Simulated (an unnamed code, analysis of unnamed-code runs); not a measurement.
## SrAl2S4 (Cccm): Sr_Al, q = −1

Aim: the structure, spin and electronic states of Sr_Al in SrAl2S4 (Cccm) with charge −1. The model is a cell of 56 host atoms with 1 Al taken out and 1 Sr put in.

Calculated with the unnamed code; plane-wave PAW DFT, PBEsol; relaxation and single points of a defect supercell at fixed charge in a uniform background.

## 1. Set-up

The cell holds 56 atoms: 9 Sr, 15 Al and 32 S. Cell: a = 14.695 Å, b = 11.978 Å, c = 11.937 Å, α = 75.8°, β = 52.2°, γ = 52.0°. It derives from SrAl2S4 (space group Cccm). Nearest the centre at fractional (0.619, 0.381, 0.620): Sr12 at 0.00 Å, S31 at 2.25 Å, S54 at 2.27 Å, S48 at 2.27 Å, S28 at 2.29 Å, Al14 at 2.95 Å, Al15 at 2.98 Å, S26 at 3.71 Å. The cell carries charge −1.

The host's dielectric constants go in as inputs: (5.15, 4.65, 4.64) for the electrons alone, (9.32, 8.46, 7.92) with the ions, from a response run on this crystal (DFPT, PBEsol) at that run's own cell.

The cell's shortest repeat is 11.8 Å.

## 2. Relaxing the atoms, PBEsol

Random displacements of about 0.05 Å break the site symmetry at the start, so that the relaxation can reach a distorted minimum if there is one. Forces are taken at the zone centre alone. The cell holds 1 electron more than the neutral one, with a uniform background that keeps it neutral on the whole.

Input file qm1.relax_smeared/input.yaml:

```yaml
crystal:
  lattice:
    - [0.0, 10.36681709, 10.41477452]
    - [5.91708563, 0.0, 10.41477452]
    - [5.91708563, 10.36681709, 0.0]
  atoms:
    - { symbol: Sr, position: [0.375, 0.875, 0.125] }
    - { symbol: Sr, position: [0.375, 0.875, 0.625] }
    - { symbol: Sr, position: [0.875, 0.375, 0.125] }
    - { symbol: Sr, position: [0.875, 0.375, 0.625] }
    - { symbol: Sr, position: [0.125, 0.625, 0.375] }
    - { symbol: Sr, position: [0.125, 0.625, 0.875] }
    - { symbol: Sr, position: [0.625, 0.125, 0.375] }
    - { symbol: Sr, position: [0.625, 0.125, 0.875] }
    - { symbol: Al, position: [0.11860939, 0.88139061, 0.11981368] }
    - { symbol: Al, position: [0.11860939, 0.88139061, 0.61981368] }
    - { symbol: Al, position: [0.61860939, 0.38139061, 0.11981368] }
    - { symbol: Sr, position: [0.61860939, 0.38139061, 0.61981368] }
    - { symbol: Al, position: [0.38139061, 0.61860939, 0.38018632] }
    - { symbol: Al, position: [0.38139061, 0.61860939, 0.88018632] }
    - { symbol: Al, position: [0.88139061, 0.11860939, 0.38018632] }
    - { symbol: Al, position: [0.88139061, 0.11860939, 0.88018632] }
    - { symbol: Al, position: [0.36981368, 0.13018632, 0.36860939] }
    - { symbol: Al, position: [0.36981368, 0.13018632, 0.86860939] }
    - { symbol: Al, position: [0.86981368, 0.63018632, 0.36860939] }
    - { symbol: Al, position: [0.86981368, 0.63018632, 0.86860939] }
    - { symbol: Al, position: [0.13018632, 0.36981368, 0.13139061] }
    - { symbol: Al, position: [0.13018632, 0.36981368, 0.63139061] }
    - { symbol: Al, position: [0.63018632, 0.86981368, 0.13139061] }
    - { symbol: Al, position: [0.63018632, 0.86981368, 0.63139061] }
    - { symbol: S, position: [0.32363615, 0.67636385, 0.09106717] }
    - { symbol: S, position: [0.32363615, 0.67636385, 0.59106717] }
    - { symbol: S, position: [0.82363615, 0.17636385, 0.09106717] }
    - { symbol: S, position: [0.82363615, 0.17636385, 0.59106717] }
    - { symbol: S, position: [0.17636385, 0.82363615, 0.40893283] }
    - { symbol: S, position: [0.17636385, 0.82363615, 0.90893283] }
    - { symbol: S, position: [0.67636385, 0.32363615, 0.40893283] }
    - { symbol: S, position: [0.67636385, 0.32363615, 0.90893283] }
    - { symbol: S, position: [0.34106717, 0.15893283, 0.07363615] }
    - { symbol: S, position: [0.34106717, 0.15893283, 0.57363615] }
    - { symbol: S, position: [0.84106717, 0.65893283, 0.07363615] }
    - { symbol: S, position: [0.84106717, 0.65893283, 0.57363615] }
    - { symbol: S, position: [0.15893283, 0.34106717, 0.42636385] }
    - { symbol: S, position: [0.15893283, 0.34106717, 0.92636385] }
    - { symbol: S, position: [0.65893283, 0.84106717, 0.42636385] }
    - { symbol: S, position: [0.65893283, 0.84106717, 0.92636385] }
    - { symbol: S, position: [0.41743096, 0.91743096, 0.33256904] }
    - { symbol: S, position: [0.41743096, 0.91743096, 0.83256904] }
    - { symbol: S, position: [0.91743096, 0.41743096, 0.33256904] }
    - { symbol: S, position: [0.91743096, 0.41743096, 0.83256904] }
    - { symbol: S, position: [0.08256904, 0.08256904, 0.16743096] }
    - { symbol: S, position: [0.08256904, 0.08256904, 0.66743096] }
    - { symbol: S, position: [0.58256904, 0.58256904, 0.16743096] }
    - { symbol: S, position: [0.58256904, 0.58256904, 0.66743096] }
    - { symbol: S, position: [0.08256904, 0.58256904, 0.16743096] }
    - { symbol: S, position: [0.08256904, 0.58256904, 0.66743096] }
    - { symbol: S, position: [0.58256904, 0.08256904, 0.16743096] }
    - { symbol: S, position: [0.58256904, 0.08256904, 0.66743096] }
    - { symbol: S, position: [0.41743096, 0.41743096, 0.33256904] }
    - { symbol: S, position: [0.41743096, 0.41743096, 0.83256904] }
    - { symbol: S, position: [0.91743096, 0.91743096, 0.33256904] }
    - { symbol: S, position: [0.91743096, 0.91743096, 0.83256904] }
  host:
    repeats: [1, 1, 1]
    atoms:
      - { symbol: Sr, position: [0.375, 0.875, 0.125] }
      - { symbol: Sr, position: [0.375, 0.875, 0.625] }
      # ... 54 more atoms of the perfect host
total_charge: -1
basis:
  ecutwfc: 420
  xc_grid: 2
hamiltonian:
  xc: pbesol
kpoints:
  mp_grid: { grid: [1, 1, 1] }
scf:
  occupations: { method: fermi_dirac, width: 0.01 }
  max_iter: 60
output:
  forces: true
  charged_corrections:
    epsilon: [5.15, 4.65, 4.64]
    static_epsilon: [9.32, 8.46, 7.92]
    defect_position: [0.618609, 0.381391, 0.619814]
relax:
  f_tol: 0.01
  max_steps: 80
  random_displacement: { amplitude: 0.05, seed: 6391 }
checkpoint:
  write: "../qm1.relax_smeared.run"
  compress: false
  write_wavefunctions: true
  write_every: 100000
```

On the command line:

```
$ dft run input.yaml --threads 4 --pin off --max-ram 7536MiB --backend cpu --events-out ev --progress --plain --runs-dir out
```

Numbers of over 12 decimals in the logs are rounded to 6 here.

Output:

```text
[... repeated set-up lines and file paths are left out, and long positions are rounded to six places ...]
Engine: dft, aarch64-unknown-linux-gnu
Pseudopotentials: kind: paw
Pseudopotential: Sr, paw, valence charge 10, recommended cutoff 420 eV (normal), Sr.paw
Pseudopotential: Al, paw, valence charge 3, recommended cutoff 420 eV (normal), Al.paw
Pseudopotential: S, paw, valence charge 6, recommended cutoff 420 eV (normal), S.paw
Functional definition: PBEsol
  exchange = pbesol_x
  correlation = pbesol_c
Crystal: 56 atoms, lattice volume = 1277.713 Å³
Basis set: ecut = 420 eV, 24919 PW (Γ), exchange–correlation on 200×162×160 points (8 copies of the dense FFT grid, shifted against one another)
Bands: 220, of which v1, the nominal top of the filled ones, is band 164 counted from 1 (163 counted from 0)
Symmetry: 1 space group operations
k-points: 1
Non-local potential: Sr, projectors of the file, l = 0: 3, l = 1: 2, l = 2: 2
Non-local potential: Al, projectors of the file, l = 0: 2, l = 1: 2, l = 2: 1
Non-local potential: S, projectors of the file, l = 0: 2, l = 1: 2, l = 2: 2
PAW form: soft (Blöchl's): semilocal exchange-correlation on the pseudo side does not see the compensation charge
PAW frozen core: Sr, regenerated for the run's functional, and the local potential with it (the file was generated under x = pbe(κ = 0.804, μ = 0.219515), c = pbe(β = 0.066725))
PAW frozen core: Al, regenerated for the run's functional, and the local potential with it (the file was generated under x = pbe(κ = 0.804, μ = 0.219515), c = pbe(β = 0.066725))
PAW frozen core: S, regenerated for the run's functional, and the local potential with it (the file was generated under x = pbe(κ = 0.804, μ = 0.219515), c = pbe(β = 0.066725))
PAW one-centre angular grid: Sr, 110 points (default); XC on 64 Gauss nodes
PAW one-centre angular grid: Al, 110 points (default); XC on 64 Gauss nodes
PAW one-centre angular grid: S, 110 points (default); XC on 64 Gauss nodes
Initial density: superposition of atomic densities (neutral atoms scaled as one to the charged cell's electrons: chi_scale 0, normalization atom), corrected by the library's trained network
Initial wavefunctions: pseudopotential atomic-orbital guess
Functional: x = pbesol(κ = 0.804, μ = 0.123457), c = pbesol(β = 0.046)
SCF iter   1: F=—  HF=-67685.282679 eV  |F-HF|=—  |Δ(HF+E_count)|=         —  Δρ=4.76e-3  dr2=4.46e-1  ethr=1.77e-3  ⟨swp⟩=9.0  Hψ=1270  notcnv=0  defer=7
preconditioner: auto → Resta (q_TF=auto, 2.175 Å⁻¹)  ε∞=3.6  [insulator: Δε(μ)=2.891 eV  Ē_g=11.395 eV  σ=0.010 eV  W_gap=1.00  n_scr=192 (ndim 8)  ℏωp=18.3 eV  f_vac=0.037  D(μ)=0.00/eV (n_scr^D=0)  ε∞_Penn≈3.6]
SCF iter   2: F=—  HF=-67685.163385 eV  |F-HF|=—  |Δ(HF+E_count)|=   1.19e-1  Δρ=1.82e-3  dr2=5.83e-2  ethr=1.36e-4  ⟨swp⟩=2.0  Hψ=338  notcnv=0  defer=52
SCF iter   3: F=—  HF=-67685.153923 eV  |F-HF|=—  |Δ(HF+E_count)|=   9.46e-3  Δρ=5.08e-4  dr2=3.73e-3  ethr=1.78e-5  ⟨swp⟩=3.0  Hψ=336  notcnv=0  defer=52
SCF iter   4: F=—  HF=-67685.154876 eV  |F-HF|=—  |Δ(HF+E_count)|=   9.53e-4  Δρ=1.08e-4  dr2=2.60e-4  ethr=1.14e-6  ⟨swp⟩=3.0  Hψ=335  notcnv=0  defer=52
SCF iter   5: F=—  HF=-67685.156311 eV  |F-HF|=—  |Δ(HF+E_count)|=   1.44e-3  Δρ=3.59e-5  dr2=3.73e-5  ethr=7.93e-8  ⟨swp⟩=2.0  Hψ=266  notcnv=0  defer=52
SCF iter   6: F=—  HF=-67685.156369 eV  |F-HF|=—  |Δ(HF+E_count)|=   5.74e-5  Δρ=1.33e-5  dr2=6.37e-6  ethr=1.14e-8  ⟨swp⟩=2.0  Hψ=278  notcnv=0  defer=52
SCF iter   7: F=-67685.156386 eV  HF=-67685.156385 eV  |F-HF|=9.50e-7  |Δ(HF+E_count)|=   1.61e-5  Δρ=5.57e-6  dr2=1.07e-6  ethr=7.62e-10  ⟨swp⟩=5.0  Hψ=707  notcnv=0
SCF 1 converged in 7 iterations: F = -67685.156386 eV  dr2 = 1.07e-6
  greatest PAW one-centre occupation: 0.989 electrons in one spin orbital (limit 2), on the Sr atom at site 11 (counted from 0), in its partial waves of l = 0
relax step   1: F+E_penalty+E_count = -67685.15638563 eV  Δ(F+E_penalty+E_count) = +0.000e0 eV  max|allowed force component| = 5.887e0 eV/Å  Δτ_max = 0.0000 Å  (7 SCF iters, dr2 threshold 2.50e-6 eV, accepted)
[... the SCF cycles and remarks between the steps are left out from here to the last step ...]
relax step   2: F+E_penalty+E_count = -67688.63389451 eV  Δ(F+E_penalty+E_count) = -3.478e0 eV  max|allowed force component| = 2.439e0 eV/Å  Δτ_max = 0.1949 Å  (5 SCF iters, dr2 threshold 1.00e-4 eV, accepted)
relax step   3: F+E_penalty+E_count = -67690.17345365 eV  Δ(F+E_penalty+E_count) = -1.540e0 eV  max|allowed force component| = 7.367e-1 eV/Å  Δτ_max = 0.1946 Å  (5 SCF iters, dr2 threshold 1.00e-4 eV, accepted)
relax step   4: F+E_penalty+E_count = -67690.61069201 eV  Δ(F+E_penalty+E_count) = -4.372e-1 eV  max|allowed force component| = 3.167e-1 eV/Å  Δτ_max = 0.1907 Å  (5 SCF iters, dr2 threshold 4.95e-5 eV, accepted)
relax step   5: F+E_penalty+E_count = -67690.74597925 eV  Δ(F+E_penalty+E_count) = -1.353e-1 eV  max|allowed force component| = 2.543e-1 eV/Å  Δτ_max = 0.2000 Å  (6 SCF iters, dr2 threshold 9.15e-6 eV, accepted)
relax step   6: F+E_penalty+E_count = -67690.75142377 eV  Δ(F+E_penalty+E_count) = -5.445e-3 eV  max|allowed force component| = 2.574e-1 eV/Å  Δτ_max = 0.2000 Å  (5 SCF iters, dr2 threshold 1.20e-5 eV, accepted)
relax step   7: F+E_penalty+E_count = -67690.78381353 eV  Δ(F+E_penalty+E_count) = -3.239e-2 eV  max|allowed force component| = 7.600e-2 eV/Å  Δτ_max = 0.0734 Å  (4 SCF iters, dr2 threshold 4.27e-5 eV, accepted)
relax step   8: F+E_penalty+E_count = -67690.78671682 eV  Δ(F+E_penalty+E_count) = -2.903e-3 eV  max|allowed force component| = 3.631e-2 eV/Å  Δτ_max = 0.0247 Å  (6 SCF iters, dr2 threshold 5.04e-7 eV, accepted)
relax step   9: F+E_penalty+E_count = -67690.78771271 eV  Δ(F+E_penalty+E_count) = -9.959e-4 eV  max|allowed force component| = 8.694e-3 eV/Å  Δτ_max = 0.0123 Å  (6 SCF iters, dr2 threshold 1.15e-7 eV, accepted)
iter 1 solved again at ethr=1.04e-11 eV; its pass at ethr=3.10e-3 eV (dr2=3.40e-8 eV) is discarded
SCF iter   1: F=—  HF=-67690.787708 eV  |F-HF|=—  |Δ(HF+E_count)|=         —  Δρ=1.06e-6  dr2=3.39e-8  ethr=1.04e-11  ⟨swp⟩=1.0  Hψ=610  notcnv=0  defer=52
SCF iter   2: F=-67690.787713 eV  HF=-67690.787713 eV  |F-HF|=2.88e-8  |Δ(HF+E_count)|=   5.03e-6  Δρ=5.44e-7  dr2=1.01e-8  ethr=1.03e-11  ⟨swp⟩=4.0  Hψ=623  notcnv=0
SCF 10 converged in 2 iterations: F = -67690.787713 eV  dr2 = 1.01e-8
relax step  10: F+E_penalty+E_count = -67690.78771273 eV  Δ(F+E_penalty+E_count) = -1.516e-8 eV  max|allowed force component| = 8.685e-3 eV/Å  Δτ_max = 0.0000 Å  (2 SCF iters, accepted)
NSCF: frozen V_eff on 1 k-points
the band table was solved once a step of the walk had ended and its energy, with any forces and stress, was formed, with the checks that follow a solve (1067 applications of the Hamiltonian). They found nothing against the state; [...]
SCF converged after 2 iterations
Free energy (F): -67690.787713 eV
Harris-Foulkes:  -67690.787713 eV  (|F-HF|=2.88e-8)
Internal energy: -67690.787713 eV  (E = F + TS)
E sigma→0 (E₀):  -67690.787713 eV
Fermi energy:    6.672917 eV
--- Per-component energies (eV) ---
  E_band       = -1029.750024
  E_kinetic    = 6032.483367
  E_local      = -10928.563089  (includes V_loc(G=0)·N_el)
  E_nonlocal   = 2899.003890
  E_hartree    = 3146.818708
  E_xc         = -5249.006115
  E_vxc        = -4735.189161  (∫ρ·V_xc dr)
  E_paw        = -49318.377001  (= ΣΔE_a)
  E_vpaw       = -591.122880  (= ΣTr[D̂ρ^β])
  E_aug_tail   = 0.000000  (compensation charges beyond the density's cutoff)
  E_ewald      = -14276.626063
  E_core_change = 3.478590  (= ΣΔE_core)
  E_smearing   = -0.000000  (= −TS)
  E_closure    = 0.000000  (closes the sum)
  E_deformation_potential = -12.514571  (in the stress; not in F)
  Σ components = -67690.787713   (vs F -67690.787713, Δ=0.00e0)
--- Forces (eV/Å), atoms counted from 1 ---
  atom   1  Sr    -0.00112743     0.00192313     0.00029107
  atom   2  Sr    -0.00360744     0.00360270    -0.00509252
  [... 1 atom left out ...]
  atom   4  Sr     0.00170633    -0.00203046     0.00174553
  [... 3 atoms left out ...]
  atom   8  Sr     0.00146098    -0.00150569    -0.00276426
  [... 3 atoms left out ...]
  atom  12  Sr    -0.00564423    -0.00838942    -0.00131462
  [... 1 atom left out ...]
  atom  14  Al     0.00645565    -0.00153416     0.00003200
  atom  15  Al     0.00479190    -0.00111151    -0.00037910
  [... 10 atoms left out ...]
  atom  26  S      0.00312738    -0.00099290     0.00043889
  [... 1 atom left out ...]
  atom  28  S     -0.00051520     0.00348096    -0.00026278
  [... 2 atoms left out ...]
  atom  31  S      0.00374505     0.00868421     0.00019955
  [... 16 atoms left out ...]
  atom  48  S      0.00044968     0.00265926     0.00173682
  [... 5 atoms left out ...]
  atom  54  S      0.00088526     0.00362448    -0.00063034
  [... 2 atoms left out ...]
  max |Σ_I F_I| component: 3.71e-5 eV/Å
--- Charged-cell corrections in eV (Makov–Payne, q = -1.000 e, ε = [9.320, 8.460, 7.920]) ---
  F (periodic)     = -67690.787713  (uncorrected; the corrections below are reported, never added to it)
  E_corr1          = +0.223219  (monopole, q²α_M/2ε̄L, of the cell on which ε is isotropic)
  F Makov-Payne    = -67690.564494  (F + E_corr1; no measured alignment; for a localised charge, not one spread in a band: unchecked)
  no potential alignment in this run, which stands beside a crystal: run the host's input off dft write-host-input, and read the two finished runs by dft place-levels (neither reads a slab, a wire or a sheet, whose cell leaves a vacuum)
--- Band table (eV) ---
  k-point 0: bands = ["-28.9507", "-28.9497", "-28.9129", "-28.9125", [... 212 left out ...] "10.8342", "10.8970", "10.9112", "10.9314"]
--- Relaxed structure (10 steps of the walk, 10 accepted, 0 SCFs on fresh bases) ---
  F+E_penalty+E_count = -67690.78771273 eV   max|allowed force component| = 8.685e-3 eV/Å
  atoms:
    - { symbol: Sr, position: [0.378431, 0.873905, 0.123932] }
    - { symbol: Sr, position: [0.366827, 0.881738, 0.640833] }
    [... 1 atom left out ...]
    - { symbol: Sr, position: [0.865684, 0.376437, 0.625566] }
    [... 3 atoms left out ...]
    - { symbol: Sr, position: [0.622915, 0.133717, 0.868247] }
    [... 3 atoms left out ...]
    - { symbol: Sr, position: [0.576924, 0.422680, 0.602216] }
    [... 1 atom left out ...]
    - { symbol: Al, position: [0.379709, 0.619605, 0.897097] }
    - { symbol: Al, position: [0.886647, 0.112676, 0.380507] }
    [... 10 atoms left out ...]
    - { symbol: S, position: [0.327865, 0.671498, 0.590727] }
    [... 1 atom left out ...]
    - { symbol: S, position: [0.827548, 0.171840, 0.588212] }
    [... 2 atoms left out ...]
    - { symbol: S, position: [0.717416, 0.281896, 0.347178] }
    [... 16 atoms left out ...]
    - { symbol: S, position: [0.566473, 0.615803, 0.702052] }
    [... 5 atoms left out ...]
    - { symbol: S, position: [0.383685, 0.432832, 0.884605] }
    [... 2 atoms left out ...]
```

Wall time 54 s (4 threads of Arm Neoverse V1, shared host); peak memory 1.3 GiB; 3.4 min of CPU time.

The steps of the relaxation:

```
step  energy less that of the first step (eV)  largest force component (eV/Å)
   1                                   0.0000                          5.8872
   2                                  -3.4775                          2.4392
   3                                  -5.0171                          0.7367
   4                                  -5.4543                          0.3167
   5                                  -5.5896                          0.2543
   6                                  -5.5950                          0.2574
   7                                  -5.6274                          0.0760
   8                                  -5.6303                          0.0363
   9                                  -5.6313                          0.0087
  10                                  -5.6313                          0.0087
```

The atoms that moved most (Å, from the sites as typed, ahead of the random displacement, the mean shift of all atoms taken out):

```
atom      dx      dy      dz  length
 S31  -0.611  -0.215   0.000   0.648
Sr12   0.141  -0.615   0.003   0.631
 S48   0.403   0.191   0.185   0.483
 S54   0.400   0.189  -0.184   0.479
 S27  -0.271  -0.082   0.000   0.283
 Sr3  -0.215  -0.004   0.006   0.215
 Sr7  -0.215  -0.004  -0.007   0.215
Al16  -0.115  -0.167   0.000   0.203
```

The largest force component ends at 0.0087 eV/Å, within the tolerance of 0.01 eV/Å. The energy fell by 5.63 eV, counted from the randomly displaced start.

Neighbours of Sr12 at the end:

```
atom  distance (Å)
 S31         2.626
 S48         2.736
 S54         2.736
 S28         2.911
 S26         3.044
Al14         3.081
Al15         3.276
 S43         3.859
 S52         3.864
```

(Continued in part 2 of 2.)

[Logs are printed without paths, hosts, clocks, repeated set-up lines and the standing remarks that a program may print on its own settings, such as how far it seeks lower states.]

[Hosts, paths, dates, database ids (printed as entryN), source tags and the programs' standing remarks are cut or masked in the printed files.]

[A defect's name tells the site on which it was built; relaxed atoms can leave that site.]

[For some hosts the program warned that the k-mesh of the response run may be too coarse for force constants and the static dielectric constant; such warnings are not shown here.]
